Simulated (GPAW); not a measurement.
A computed O K-edge spectrum of one site in a crystal of O, Pb and Zr, with its zero at a photon energy of about 524.9 eV (raw 533.8 eV, less 8.8 eV of added terms; LDA puts this hole about 4 eV below PBE, itself good to a few eV). Method: GPAW, LDA, full core hole (charged cell) in a small cell, dipole transitions, broadening that rises with energy, without spin-orbit coupling.

Energy from the lowest empty level; intensity scaled to a mean of 1 over the first 20 eV:

```
E (eV)  intensity
  -2.0       0.00
  -1.5       0.00
  -1.0       0.00
  -0.5       0.03
   0.0       0.30
   0.5       1.11
   1.0       1.85
   1.5       1.87
   2.0       1.48
   2.5       1.16
   3.0       0.99
   3.5       0.86
   4.0       0.48
   4.5       0.25
   5.0       0.48
   5.5       0.77
   6.0       0.82
   6.5       0.82
   7.0       1.14
   7.5       1.51
   8.0       1.69
   8.5       1.59
   9.0       1.42
   9.5       1.39
  10.0       1.37
  10.5       1.27
  11.0       1.13
  11.5       0.93
  12.0       0.74
  12.5       0.62
  13.0       0.59
  13.5       0.65
  14.0       0.80
  14.5       0.99
  15.0       1.18
  15.5       1.27
  16.0       1.26
  16.5       1.15
  17.0       0.99
  17.5       0.82
  18.0       0.67
  18.5       0.55
  19.0       0.45
  19.5       0.39
  20.0       0.36
  20.5       0.35
  21.0       0.36
  21.5       0.39
  22.0       0.43
  22.5       0.48
  23.0       0.53
  23.5       0.58
  24.0       0.62
  24.5       0.66
  25.0       0.69
  25.5       0.72
  26.0       0.77
  26.5       0.82
  27.0       0.89
  27.5       0.98
  28.0       1.08
  28.5       1.18
  29.0       1.28
  29.5       1.35
  30.0       1.39
  30.5       1.38
  31.0       1.34
  31.5       1.26
  32.0       1.16
```

Q: What surroundings does the absorber have?

A K edge sees empty p states; the first features are O p mixed into the empty d states of the Zr neighbours, and the broad ones above probably into the cations' higher empty bands. It is atom 3 of ZrPbO3 (Pm-3m), with 2 Zr at 2.10 Å (linear, site symmetry 4/mmm). Its main maxima below 24 eV lie at 1.3 eV (1.97), 5.8 eV (0.84), 8.1 eV (1.70) and 15.7 eV (1.28). A near-edge spectrum doesn't fix the structure by itself; it is matched against candidates. The holes are only 6.0 Å apart, so the shape is probably not converged with cell size; no larger cell was run here. The mesh is coarse (0.30 Å⁻¹ between points), so small maxima may be mesh ripples. Lifetime broadening is put in by hand, and intensities beyond about 20 eV depend on it and on the partial waves; weight that the partial waves miss at high energy is lost. The structure is a computed Materials Project entry and may be a hypothetical form.

What the underlying runs cost (GPAW, LDA, ZrPbO3, cutoff 500 eV), all on 4 MPI ranks of Intel Xeon Platinum 8488C (Sapphire Rapids), shared host:

| run | atoms | k-mesh | spectrum's k-mesh | empty bands | core hole | wall time |
| --- | --- | --- | --- | --- | --- | --- |
| SCF | 5 | 6×6×6 | – | – | – | 13 s |
| core-level spectrum | 10 | 4×4×4 | 5×5×5 | 102 | FCH | 51 s |

[Banner, clock and machine lines of the logs are left out without a mark of their own.]

[Logs are printed without paths, hosts, clocks, repeated set-up lines and the standing remarks that a program may print on its own settings, such as how far it seeks lower states.]

[Hosts, paths, dates, database ids (printed as entryN), source tags and the programs' standing remarks are cut or masked in the printed files.]

[Lists of maxima count a maximum above −3 eV only where it reaches 4 % of the highest in the window and stands out from its surroundings by 2 % of it (1.5 % where it reaches 55 %); shoulders and weaker maxima are passed over, and of the rest the first, up to two pre-edge ones and the few strongest are named.]
